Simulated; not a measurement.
Consider In2S3 (R-3c).

```cif
data_structure
_symmetry_space_group_name_H-M 'P 1'
_symmetry_Int_Tables_number 1
_cell_length_a 6.9749
_cell_length_b 6.9749
_cell_length_c 6.9749
_cell_angle_alpha 56.111
_cell_angle_beta 56.111
_cell_angle_gamma 56.111
_cell_volume 218.33
loop_
_atom_site_label
_atom_site_type_symbol
_atom_site_fract_x
_atom_site_fract_y
_atom_site_fract_z
_atom_site_occupancy
In1 In 0.35549 0.35549 0.35549 1
In2 In 0.14451 0.14451 0.14451 1
In3 In 0.64451 0.64451 0.64451 1
In4 In 0.85549 0.85549 0.85549 1
S5 S 0.54711 0.95289 0.25000 1
S6 S 0.25000 0.54711 0.95289 1
S7 S 0.95289 0.25000 0.54711 1
S8 S 0.45289 0.04711 0.75000 1
S9 S 0.75000 0.45289 0.04711 1
S10 S 0.04711 0.75000 0.45289 1
```

Geometry: measured cell, ions relaxed with PBEsol. The runs that relaxed it are not among those shown. PAW set soft_2, made with PBE.

Gaps computed with an electronic-structure code without a self-energy: PBEsol 0.49 eV, HSE06 1.56 eV and PBE0 2.20 eV. The mean ε∞ by PBEsol perturbation theory is 9.42.

Estimate the G0W0@PBEsol gap with 4×4×4 mesh, 1098 empty bands, screening to 170 eV, default PAW files.

About 1.23 eV: on its mesh the run moves the gap from 0.56 eV by +0.73 eV, and the mesh misses the edges by 0.07 eV. Among the scalar-relativistic levels given, HSE06 is nearest (+0.33 eV). One-shot corrections scale roughly with one over ε∞, here 0.11. Bands and cutoff are finite, so the gap is not at the basis limit. The miss can reach some tenths of an eV and take either sign; the mesh is an error of its own. The many-body steps are scalar-relativistic: spin-orbit coupling is not in them.

Measured cost of this study's runs, whether or not they are used above (In2S3, 10 atoms, k-mesh 4×4×4, cutoff 420 eV), all on 1 × NVIDIA H100 80GB HBM3 (shared by up to 6 runs) with 3 threads of AMD EPYC 7R13 (Zen 3), shared host:

| run | level | empty bands | screening cutoff | frequencies | wall time |
| --- | --- | --- | --- | --- | --- |
| SCF and bands | PBEsol | – | – | – | 12 s |
| G0W0 | PBEsol | 1098 | 170 eV | contour deformation | 3.3 min |
| SCF and bands | HSE06 | – | – | – | 66 s |
| dielectric response | PBEsol | – | – | – | 55 s |
| SCF and bands | PBE0 | – | – | – | 61 s |

[Paths, hosts, dates, memory and timing lines, banners, echoed tables and standing remarks are left out of the program output.]

[Logs are printed without paths, hosts, clocks, repeated set-up lines and the standing remarks that a program may print on its own settings, such as how far it seeks lower states.]

[Runs of the session that timed out or met a known fault of the program may be left out.]

[Cells called generated may have been cut or substituted from an entry of the Crystallography Open Database or the Materials Project.]

[Hosts, paths, dates, database ids (printed as entryN), source tags and the programs' standing remarks are cut or masked in the printed files.]
